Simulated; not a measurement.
# CsPb2Cl5 (I4/mcm): given cell or relaxed cell?

How far does the choice of cell move the gap? The case is CsPb2Cl5 (I4/mcm).

Calculated with an electronic-structure code; LDA, HSE06 and G0W0, plane waves, PAW.

This is a report of a sequence of runs, with most program output left out.

## 1. Starting point

It takes space group I4/mcm (No. 140, tetragonal). Conventional cell: a = 8.107 Å, b = 8.107 Å, c = 14.698 Å, α = 90.00°, β = 90.00°, γ = 90.00°. Cs has 10 Cl at 3.57 to 3.67 Å nearest. Nearest to Pb lie 8 Cl at 2.74 to 3.21 Å. Nearest to Cl lie 3 Pb at 2.74 to 3.21 Å and 2 Cs at 3.57 Å. Cl has 4 Pb at 3.02 Å and 2 Cs at 3.67 Å nearest. Farther neighbours and most contacts between anions are not listed.

The cell and positions come from the Crystallography Open Database and are kept as given unless a step says otherwise. Spin-orbit coupling is left out unless a step names it. The default PAW set here is soft_2. Its files were made with PBE.

## 2. LDA bands at the given cell

The cheap functional maps the bands first; the places of the edges decide which points the dearer methods must see.

This step: DFT, LDA, plane waves, PAW.

input.yaml reads:

```yaml
crystal:
  lattice:
    - [-4.0535, 4.0535, 7.349]
    - [4.0535, -4.0535, 7.349]
    - [4.0535, 4.0535, -7.349]
  atoms:
    - { symbol: Cs, position: [0.25, 0.25, 0.0] }
    - { symbol: Cs, position: [0.75, 0.75, 0.0] }
    - { symbol: Pb, position: [0.33162, 0.16838, 0.5] }
    - { symbol: Pb, position: [0.16838, 0.66838, 0.83676] }
    - { symbol: Pb, position: [0.66838, 0.83162, 0.5] }
    - { symbol: Pb, position: [0.83162, 0.33162, 0.16324] }
    - { symbol: Cl, position: [0.2805, 0.4707, 0.5] }
    - { symbol: Cl, position: [0.4707, 0.9707, 0.1902] }
    - { symbol: Cl, position: [0.9707, 0.7805, 0.5] }
    - { symbol: Cl, position: [0.7805, 0.2805, 0.8098] }
    - { symbol: Cl, position: [0.2195, 0.7195, 0.1902] }
    - { symbol: Cl, position: [0.0293, 0.2195, 0.5] }
    - { symbol: Cl, position: [0.5293, 0.0293, 0.8098] }
    - { symbol: Cl, position: [0.7195, 0.5293, 0.5] }
    - { symbol: Cl, position: [0.0, 0.0, 0.0] }
    - { symbol: Cl, position: [0.5, 0.5, 0.0] }
kpoints:
  mp_grid: { grid: [4, 4, 4] }
  band_path:
    path:
      - [[0.0, 0.0, 0.0], [0.0, 0.0, 0.5], [0.25, 0.25, 0.25], [0.0, 0.5, 0.0], [0.0, 0.0, 0.0], [0.5, 0.5, -0.5], [0.32605782, 0.67394218, -0.32605782]]
      - [[-0.32605782, 0.32605782, 0.32605782], [0.0, 0.0, 0.0]]
      - [[0.0, 0.0, 0.5], [-0.15211564, 0.15211564, 0.5]]
      - [[0.5, 0.5, -0.15211564], [0.5, 0.5, -0.5]]
    npoints: 10
hamiltonian:
  xc: lda
scf:
  occupations: { method: fermi_dirac, width: 0.02 }
  n_extra_bands: 9
output:
  eigenvalues: true
  write_density: true
  write_potential: true
  elf: true
  volumetric_format: npy
```

Run with:

```bash
$ dft run input.yaml --threads 3 --pin off --max-ram 92160MiB --backend cuda --events-out ev --progress --plain --runs-dir out --devices 1 --max-vram 13GiB
```

Wall time 19 s (1 × NVIDIA H100 80GB HBM3 (shared by 6 runs) with 3 threads of AMD EPYC 7R13 (Zen 3), shared host); peak memory 1.2 GiB.

Numbers from this step:

```
filled bands         : 72
gap                  : 3.585 eV
valence top at       : k = (-0.261, 0.261, 0.261)
conduction bottom at : M
least direct gap     : 3.753 eV
```

The gap is indirect, with the least direct gap 0.17 eV higher.

## 3. The relaxed cell

Cell and ions were relaxed with LDA; that run is not shown. It left this cell:

The structure is tetragonal, space group I4/mcm (No. 140). Conventional cell: a = 7.901 Å, b = 7.901 Å, c = 14.110 Å, α = 90.00°, β = 90.00°, γ = 90.00°. Cs has 10 Cl at 3.46 to 3.53 Å nearest. Pb has 8 Cl at 2.76 to 3.07 Å nearest. Cl has 3 Pb at 2.76 to 3.07 Å and 2 Cs at 3.46 Å nearest. Cl has 4 Pb at 2.96 Å and 2 Cs at 3.53 Å nearest. Farther neighbours and most contacts between anions are not listed.

## 4. LDA at the relaxed cell

The cell differs from the one that the last finished run ended in (a 9.320 → 8.999 Å, b 9.320 → 8.999 Å, c 9.320 → 8.999 Å, α 128.4 → 127.9°, β 128.4 → 127.9°, γ 75.9 → 76.8°).

input.yaml, the sections that differ from step 2:

```yaml
crystal:
  lattice:
    - [-3.95050964, 3.95050964, 7.0549338194]
    - [3.95050964, -3.95050964, 7.0549338194]
    - [3.95050964, 3.95050964, -7.0549338194]
  atoms:
    - { symbol: Cs, position: [0.25, 0.25, 0.0] }
    - { symbol: Cs, position: [0.75, 0.75, 0.0] }
    - { symbol: Pb, position: [0.3378301747, 0.1621698253, 0.5] }
    - { symbol: Pb, position: [0.1621698253, 0.6621698253, 0.8243396506] }
    - { symbol: Pb, position: [0.6621698253, 0.8378301747, 0.5] }
    - { symbol: Pb, position: [0.8378301747, 0.3378301747, 0.1756603494] }
    - { symbol: Cl, position: [0.2802672829, 0.477243825, 0.5] }
    - { symbol: Cl, position: [0.477243825, 0.977243825, 0.1969765422] }
    - { symbol: Cl, position: [0.977243825, 0.7802672829, 0.5] }
    - { symbol: Cl, position: [0.7802672829, 0.2802672829, 0.8030234578] }
    - { symbol: Cl, position: [0.2197327171, 0.7197327171, 0.1969765422] }
    - { symbol: Cl, position: [0.022756175, 0.2197327171, 0.5] }
    - { symbol: Cl, position: [0.522756175, 0.022756175, 0.8030234578] }
    - { symbol: Cl, position: [0.7197327171, 0.522756175, 0.5] }
    - { symbol: Cl, position: [0.0, 0.0, 0.0] }
    - { symbol: Cl, position: [0.5, 0.5, 0.0] }
output:
  eigenvalues: true
# kpoints, hamiltonian, scf: as in step 2
```

Run time: 10 s. Hardware: 1 × NVIDIA H100 80GB HBM3 (shared by 6 runs) with 3 threads; peak memory 1.1 GiB.

Numbers from this step:

```
gap                  : 3.602 eV
valence top at       : k = (0.250, -0.250, -0.500)
conduction bottom at : M
least direct gap     : 3.825 eV
```

The gap is indirect, with the least direct gap 0.22 eV higher.

## 5. HSE06 at the relaxed cell

HSE06 mixes in a quarter of exact exchange at short range. Exchange couples all pairs of k points, which makes a full band path dear, so levels are read on the mesh and at chosen points.

This step: DFT, HSE06, plane waves, PAW.

input.yaml, the sections that differ from step 4:

```yaml
kpoints:
  mp_grid: { grid: [4, 4, 4] }
  band_path:
    path:
      - [0.0, 0.0, 0.0]
      - [0.0, 0.0, 0.5]
      - [0.25, 0.25, 0.25]
      - [0.0, 0.5, 0.0]
      - [0.5, 0.5, -0.5]
      - [0.32605782, 0.67394218, -0.32605782]
      - [-0.32605782, 0.32605782, 0.32605782]
      - [-0.15211564, 0.15211564, 0.5]
      - [-0.260846256, 0.260846256, 0.260846256]
      - [0.0, 0.0, 0.35]
      - [0.25, -0.25, -0.5]
    npoints: 1
hamiltonian:
  xc: hse06
scf:
  occupations: { method: fixed }
  n_extra_bands: 9
# crystal, output: as in step 4
```

It took 3.9 min on 1 × NVIDIA H100 80GB HBM3 (shared by 6 runs) with 3 threads; peak memory 2.7 GiB.

This step gave:

```
gap                  : 4.745 eV
valence top at       : v'
conduction bottom at : M
least direct gap     : 4.984 eV
```

The gap stands +1.14 eV against LDA.

## 6. G0W0 at the relaxed cell

G0W0 replaces the xc potential by the self-energy, built once from these orbitals. Only a window of levels is corrected, while the sums run over the empty bands that the input names.

This step: G0W0 on LDA, plane waves, PAW.

Changes to input.yaml since step 5:

```diff
@@ -24,22 +24,11 @@
   mp_grid: { grid: [4, 4, 4] }
-  band_path:
-    path:
-      - [0.0, 0.0, 0.0]
-      - [0.0, 0.0, 0.5]
-      - [0.25, 0.25, 0.25]
-      - [0.0, 0.5, 0.0]
-      - [0.5, 0.5, -0.5]
-      - [0.32605782, 0.67394218, -0.32605782]
-      - [-0.32605782, 0.32605782, 0.32605782]
-      - [-0.15211564, 0.15211564, 0.5]
-      - [-0.260846256, 0.260846256, 0.260846256]
-      - [0.0, 0.0, 0.35]
-      - [0.25, -0.25, -0.5]
-    npoints: 1
 hamiltonian:
-  xc: hse06
+  xc: lda
 scf:
   occupations: { method: fixed }
-  n_extra_bands: 9
-output:
-  eigenvalues: true
+gw:
+  n_empty_bands: 464
+  ecut_chi: 60
+  qp_bands: [v4, c4]
+  qp_kpoints: band_edges
+  screening: { model: contour_deformation }
```

Wall time 1.8 min (1 × NVIDIA H100 80GB HBM3 (shared by 6 runs) with 3 threads); peak memory 2.9 GiB.

This step gave:

| Quantity | Value |
| --- | --- |
| bands summed | 536 |
| RPA ε∞ on this mesh (eigenvalues) | 3.455, 4.617, 4.617 |
| plane waves in the screening matrix | 453 |
| G0W0 gap on the mesh | 5.098 eV |
| k of the valence top | 0.25, -0.25, -0.5 |
| k of the conduction bottom | -0.5, -0.5, -0.5 |
| starting gap on the mesh | 3.602 eV |
| least direct G0W0 gap on the computed points | 5.400 eV |

The gap on the mesh goes from 3.60 eV to 5.10 eV, a correction of +1.50 eV, though a band edge has moved to another state.

## 7. G0W0 at the given cell

input.yaml reads:

```yaml
crystal:
  lattice:
    - [-4.0535, 4.0535, 7.349]
    - [4.0535, -4.0535, 7.349]
    - [4.0535, 4.0535, -7.349]
  atoms:
    - { symbol: Cs, position: [0.25, 0.25, 0.0] }
    - { symbol: Cs, position: [0.75, 0.75, 0.0] }
    - { symbol: Pb, position: [0.33162, 0.16838, 0.5] }
    - { symbol: Pb, position: [0.16838, 0.66838, 0.83676] }
    - { symbol: Pb, position: [0.66838, 0.83162, 0.5] }
    - { symbol: Pb, position: [0.83162, 0.33162, 0.16324] }
    - { symbol: Cl, position: [0.2805, 0.4707, 0.5] }
    - { symbol: Cl, position: [0.4707, 0.9707, 0.1902] }
    - { symbol: Cl, position: [0.9707, 0.7805, 0.5] }
    - { symbol: Cl, position: [0.7805, 0.2805, 0.8098] }
    - { symbol: Cl, position: [0.2195, 0.7195, 0.1902] }
    - { symbol: Cl, position: [0.0293, 0.2195, 0.5] }
    - { symbol: Cl, position: [0.5293, 0.0293, 0.8098] }
    - { symbol: Cl, position: [0.7195, 0.5293, 0.5] }
    - { symbol: Cl, position: [0.0, 0.0, 0.0] }
    - { symbol: Cl, position: [0.5, 0.5, 0.0] }
kpoints:
  mp_grid: { grid: [4, 4, 4] }
hamiltonian:
  xc: lda
scf:
  occupations: { method: fixed }
gw:
  n_empty_bands: 509
  ecut_chi: 60
  qp_bands: [v4, c4]
  qp_kpoints: band_edges
  screening: { model: contour_deformation }
```

Elapsed: 2.4 min, on 1 × NVIDIA H100 80GB HBM3 (shared by 6 runs) with 3 threads; peak memory 3.2 GiB.

This step gave:

| Item | Value |
| --- | --- |
| bands summed | 581 |
| RPA ε∞ on this mesh (eigenvalues) | 3.182, 4.235, 4.235 |
| plane waves in the screening matrix | 509 |
| G0W0 gap on the mesh | 5.191 eV |
| k of the valence top | 0.25, -0.25, -0.5 |
| k of the conduction bottom | -0.5, -0.5, -0.5 |
| starting gap on the mesh | 3.587 eV |
| least direct G0W0 gap on the computed points | 5.414 eV |

The gap on the mesh goes from 3.59 eV to 5.19 eV, a correction of +1.60 eV, though a band edge has moved to another state.

## 8. Together

G0W0 rows are gaps on the mesh, lowered by the amount that the mesh misses the start's edges, a rough step that assumes the same correction there.

```csv
level,given cell (eV),relaxed cell (eV),change (eV)
LDA,3.59,3.60,+0.02
HSE06,-,4.75,-
G0W0@LDA,5.19,5.10,−0.09
```

## 9. Outcome

| Item | Value |
| --- | --- |
| volume change | −8.8 % |
| LDA, given cell | 3.59 eV |
| LDA, relaxed cell | 3.60 eV |
| HSE06, relaxed cell | 4.75 eV |
| G0W0@LDA, relaxed cell | 5.10 eV |
| G0W0@LDA, given cell | 5.19 eV |
| known limits | not at the basis limit; no spin-orbit coupling |

Relaxation changes the volume by −8.8 % and the gap by +0.02 eV (LDA) and −0.09 eV (G0W0@LDA). Bands and cutoff are finite, so the gap is not at the basis limit. The miss can reach some tenths of an eV and take either sign; the mesh is an error of its own. Where an edge is built on 6p states of lead, bismuth or thallium, scalar-relativistic gaps usually stand too wide, by a few tenths to over one eV. The many-body steps are scalar-relativistic: spin-orbit coupling is not in them.

[Paths, hosts, dates, memory and timing lines, banners, echoed tables and standing remarks are left out of the program output.]

[Logs are printed without paths, hosts, clocks, repeated set-up lines and the standing remarks that a program may print on its own settings, such as how far it seeks lower states.]

[Runs of the session that timed out or met a known fault of the program may be left out.]

[Cells called generated may have been cut or substituted from an entry of the Crystallography Open Database or the Materials Project.]

[Hosts, paths, dates, database ids (printed as entryN), source tags and the programs' standing remarks are cut or masked in the printed files.]
